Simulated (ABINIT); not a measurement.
## BAs (F-43m): G0W0 with and without spin-orbit coupling

Aim: spinor G0W0 for BAs (F-43m) beside the scalar-relativistic result.

Program: ABINIT 10.8.3. Level of theory: PBE and many-body steps on it, plane waves. Results are calculated unless marked as measured.

**What was measured.**

- Gap 4.12 eV: direct gap from square of absorption coefficient, average of two samples; spectroscopic ellipsometry; 300 K; bulk crystal (CVT-grown opaque bulk crystals) (“Optical properties of cubic boron arsenide”, 2019, arxiv:1911.04914).

- Gap 1.82 eV: indirect optical gap from absorption edge; UV-visible absorption; 300 K; bulk crystal (single crystal grown by chemical vapor transport) (“Basic Physical Properties of Cubic Boron Arsenide”, 2019, arxiv:1911.11281).

- Gap 2.02 eV: indirect gap from square root of absorption coefficient, average of three samples; transmission and reflection spectroscopy; 300 K; bulk crystal (CVT-grown platelets about 10 um thick) (“Optical properties of cubic boron arsenide”, 2019, arxiv:1911.04914).

Report form: the programs' logs are mostly left out.

### Step 1. The starting structure

It takes space group F-43m (No. 216, cubic). Conventional cell: a = 4.777 Å, b = 4.777 Å, c = 4.777 Å, α = 90.00°, β = 90.00°, γ = 90.00°. B has 4 As at 2.07 Å nearest. As has 4 B at 2.07 Å nearest. Farther neighbours are not listed.

As a file:

```cif
data_structure
_symmetry_space_group_name_H-M 'F-43m'
_symmetry_Int_Tables_number 216
_cell_length_a 4.7770
_cell_length_b 4.7770
_cell_length_c 4.7770
_cell_angle_alpha 90.000
_cell_angle_beta 90.000
_cell_angle_gamma 90.000
_cell_volume 109.01
loop_
_atom_site_label
_atom_site_type_symbol
_atom_site_symmetry_multiplicity
_atom_site_Wyckoff_symbol
_atom_site_fract_x
_atom_site_fract_y
_atom_site_fract_z
_atom_site_occupancy
B1 B 4 a 0.00000 0.00000 0.00000 1
As1 As 4 d 0.25000 0.25000 0.75000 1
```

The cell and positions come from the Crystallography Open Database and are kept as given unless a step says otherwise.

### Step 2. Empty states on the mesh, 4×4×4 mesh, 41 bands

This step: ABINIT 10.8.3; DFT, PBE, plane waves, norm-conserving pseudopotentials.

The sums over transitions need many empty states on a uniform mesh; this step solves for them.

Input file run.abi:

```
acell 3*1.0 Angstrom
rprim 
  -0.000000000000 2.388500000000 2.388500000000
  2.388500000000 -0.000000000000 2.388500000000
  2.388500000000 2.388500000000 -0.000000000000
ntypat 2
znucl 5 33
natom 2
typat 1 2
xred 
  0.000000000000 0.000000000000 0.000000000000
  0.250000000000 0.250000000000 0.250000000000
pp_dirpath "pseudos"
pseudos "B.upf, As.upf"
ecut 44
ngkpt 4 4 4
nshiftk 1
shiftk 0 0 0
kptopt 1
chksymbreak 0
iscf -2
irdden 1
istwfk *1
nband 41
nbdbuf 4
tolwfr 1e-09
nstep 60
prtvol 0
indata_prefix "in"
outdata_prefix "out"
tmpdata_prefix "tmp"
```

Run with:

```sh
> OMP_NUM_THREADS=1 mpirun -n 4 abinit run.abi > log
```

It took 5.6 s on 4 MPI ranks of Intel Xeon Platinum 8488C (Sapphire Rapids), shared host; peak memory 0.29 GiB.

This step gave:

```
gap                                                           : 1.453 eV
k of the valence top                                          : 0, 0, 0
k of the conduction bottom                                    : 0.5, 0.5, 0
least direct gap                                              : 3.289 eV
k points computed                                             : 8
lowest point of the top converged band, above the valence top : 37.98 eV
```

On this mesh the gap is 1.453 eV.

The density comes from a self-consistent run that is not shown.

### Step 3. Screening, 4×4×4 mesh, 37 bands, screening to 119.7 eV

The RPA dielectric matrix is built and inverted for each q.

This step: RPA screening on PBE, plane waves, norm-conserving pseudopotentials.

run.abi: that of step 2 with these lines changed.

```diff
@@ -20,10 +20,11 @@
 chksymbreak 0
-iscf -2
-irdden 1
 istwfk *1
-nband 41
-nbdbuf 4
-tolwfr 1e-09
-nstep 60
-prtvol 0
+occopt 1
+irdwfk 1
+optdriver 3
+nband 37
+ecuteps 4.4
+inclvkb 0
+awtr 1
+symchi 1
 indata_prefix "in"
```

Elapsed: 4.1 s, on 4 MPI ranks; peak memory 0.46 GiB.

This step gave:

| Quantity | Value |
| --- | --- |
| ε∞ with local fields, on this mesh, along the program's q direction | 17.11 |
| the same without local fields | 18.72 |
| plasma frequency | 36.27 eV |
| plane waves in the screening matrix | 65 |

Local fields lower ε∞ by 9 %. On a Γ-centred mesh this coarse the value itself is usually too large, while a short band sum pulls it down.

### Step 4. Scalar-relativistic

The self-energy is evaluated for the states that the input lists, and the levels follow from it, in one-shot runs by the linearised quasiparticle equation.

This step: G0W0 on PBE, plane waves, norm-conserving pseudopotentials.

run.abi: that of step 3 with these lines changed.

```diff
@@ -23,8 +23,17 @@
 irdwfk 1
-optdriver 3
+optdriver 4
 nband 37
+gwcalctyp 0
+ecutsigx 44
+symsigma 1
+nkptgw 2
+kptgw 
+  0.0000000000 0.0000000000 0.0000000000
+  0.5000000000 0.5000000000 0.0000000000
+bdgw 
+  11 16
+  12 15
 ecuteps 4.4
-inclvkb 0
-awtr 1
-symchi 1
+irdscr 1
+ppmodel 1
 indata_prefix "in"
```

Wall time 3 s (4 MPI ranks); peak memory 0.15 GiB; 11 s of CPU time.

Numbers from this step:

```yaml
g0w0_gap_on_the_points_computed: 1.764 eV
starting_gap_on_the_mesh: 1.453 eV
k_of_the_valence_top: 0, 0, 0
k_of_the_conduction_bottom: 0.5, 0.5, 0
z_at_the_valence_top: 0.812
z_at_the_conduction_bottom: 0.822
least_direct_g0w0_gap_on_the_computed_points: 4.046 eV
```

The gap on the mesh goes from 1.45 eV to 1.76 eV, a correction of +0.31 eV.

### Step 5. Empty states on the mesh, 4×4×4 mesh, 80 bands

This step: DFT, PBE with spin-orbit coupling, plane waves, norm-conserving pseudopotentials.

run.abi: that of step 4 with these lines changed.

```diff
@@ -15,2 +15,3 @@
 ecut 44
+nspinor 2
 ngkpt 4 4 4
@@ -20,20 +21,10 @@
 chksymbreak 0
+iscf -2
+irdden 1
 istwfk *1
-occopt 1
-irdwfk 1
-optdriver 4
-nband 37
-gwcalctyp 0
-ecutsigx 44
-symsigma 1
-nkptgw 2
-kptgw 
-  0.0000000000 0.0000000000 0.0000000000
-  0.5000000000 0.5000000000 0.0000000000
-bdgw 
-  11 16
-  12 15
-ecuteps 4.4
-irdscr 1
-ppmodel 1
+nband 80
+nbdbuf 6
+tolwfr 1e-09
+nstep 60
+prtvol 0
 indata_prefix "in"
```

Elapsed: 27 s, on 4 MPI ranks; peak memory 0.35 GiB; 1.8 min of CPU time.

Numbers from this step:

```
gap                                                           : 1.385 eV
k of the valence top                                          : 0, 0, 0
k of the conduction bottom                                    : 0.5, 0.5, 0
least direct gap                                              : 3.082 eV
k points computed                                             : 8
lowest point of the top converged band, above the valence top : 37.92 eV
```

On this mesh the gap is 1.385 eV.

The density comes from a self-consistent run that is not shown, made with spin-orbit coupling and fully relativistic files.

### Step 6. Screening, 4×4×4 mesh, 74 bands, screening to 119.7 eV

This step: RPA screening on PBE with spin-orbit coupling, plane waves, norm-conserving pseudopotentials.

run.abi: that of step 5 with these lines changed.

```diff
@@ -21,10 +21,11 @@
 chksymbreak 0
-iscf -2
-irdden 1
 istwfk *1
-nband 80
-nbdbuf 6
-tolwfr 1e-09
-nstep 60
-prtvol 0
+occopt 1
+irdwfk 1
+optdriver 3
+nband 74
+ecuteps 4.4
+inclvkb 0
+awtr 1
+symchi 1
 indata_prefix "in"
```

Run time: 30 s. Hardware: 4 MPI ranks; peak memory 0.97 GiB; 2 min of CPU time.

Numbers from this step:

```yaml
eps_infinity_with_local_fields_on_this_mesh_along_the_program_s_q_direction: 17.13
the_same_without_local_fields: 18.74
plasma_frequency: 36.27 eV
plane_waves_in_the_screening_matrix: 65
```

### Step 7. With spin-orbit coupling

This step: G0W0 on PBE with spin-orbit coupling, plane waves, norm-conserving pseudopotentials.

run.abi: that of step 6 with these lines changed.

```diff
@@ -24,8 +24,17 @@
 irdwfk 1
-optdriver 3
+optdriver 4
 nband 74
+gwcalctyp 0
+ecutsigx 44
+symsigma 0
+nkptgw 2
+kptgw 
+  0.0000000000 0.0000000000 0.0000000000
+  0.5000000000 0.5000000000 0.0000000000
+bdgw 
+  23 32
+  23 30
 ecuteps 4.4
-inclvkb 0
-awtr 1
-symchi 1
+irdscr 1
+ppmodel 1
 indata_prefix "in"
```

Run time: 43 s. Hardware: 4 MPI ranks; peak memory 1.1 GiB; 2.8 min of CPU time.

Numbers from this step:

```
G0W0 gap on the points computed              : 1.699 eV
starting gap on the mesh                     : 1.385 eV
k of the valence top                         : 0, 0, 0
k of the conduction bottom                   : 0.5, 0.5, 0
Z at the valence top                         : 0.812
Z at the conduction bottom                   : 0.822
least direct G0W0 gap on the computed points : 3.856 eV
```

Against G0W0 in ABINIT (4×4×4 mesh, 37 bands, screening to 119.7 eV, Godby-Needs plasmon pole), the gap moves by −0.065 eV.

### Step 8. The runs together

Times are wall times on 4 MPI ranks of Intel Xeon Platinum 8488C (Sapphire Rapids), shared host, good to a factor of about two. A run's time includes the screening step that it read.

| run | mesh | bands | screening cutoff (eV) | DFT gap (eV) | gap on the mesh (eV) | direct (eV) | ε∞ used | time |
| --- | --- | --- | --- | --- | --- | --- | --- | --- |
| scalar-relativistic | 4×4×4 | 37 | 119.7 | 1.453 | 1.764 | 4.046 | 17.11 | 7.1 s |
| with spin-orbit coupling | 4×4×4 | 74 | 119.7 | 1.385 | 1.699 | 3.856 | 17.13 | 73 s |

### Step 9. What came out

- scalar-relativistic: 1.764 eV
- with spin-orbit coupling: 1.699 eV
- known limits: not at the basis limit; screening head approximate; no spin-orbit coupling in some runs; coarse k mesh

In words: With spin-orbit coupling: −0.065 eV against scalar-relativistic, −0.068 eV of it in the start. Against experiment, by with spin-orbit coupling: the direct gap of 3.86 eV lies −0.26 eV from the measured 4.12 eV (direct, 300 K, 2019); the gap of 1.70 eV lies −0.12 eV from the measured 1.82 eV (indirect, 300 K, 2019); the gap of 1.70 eV lies −0.32 eV from the measured 2.02 eV (indirect, 300 K, 2019). An exciton line or allowed optical edge lies below the quasiparticle gap by the binding energy; a forbidden edge can push the onset above it. These are gaps on the mesh, at modest bands and cutoff. The calculation has static nuclei and no excitons; a measured gap holds zero-point and thermal motion, which mostly lowers it. Bands and cutoff are finite, so the gap is not at the basis limit. The miss can reach some tenths of an eV and take either sign; the mesh is an error of its own. In the G0W0 runs levels were corrected at 2 k points alone, so a gap called «on the mesh» is the least over those, and an edge elsewhere would be missed. The 4×4×4 mesh is coarse for this cell, which bears on the long-range parts of exchange and screening. The long-wavelength limit of the screening leaves out the non-local commutator, which shifts ε∞.

[Paths, hosts, dates, memory and timing lines, banners, echoed tables and standing remarks are left out of the program output.]

[Logs are printed without paths, hosts, clocks, repeated set-up lines and the standing remarks that a program may print on its own settings, such as how far it seeks lower states.]

[Runs of the session that timed out or met a known fault of the program may be left out.]

[Hosts, paths, dates, database ids (printed as entryN), source tags and the programs' standing remarks are cut or masked in the printed files.]

[G0W0 gaps are taken among the corrected bands and points alone; a level outside them can change the order at an edge.]

[Where the unnamed code stands beside ABINIT at settings called matched, ABINIT's density can come from a denser mesh and the files from another edition; pairs whose starting gaps differed by over 0.03 eV were left out, so agreement reads better than it is.]
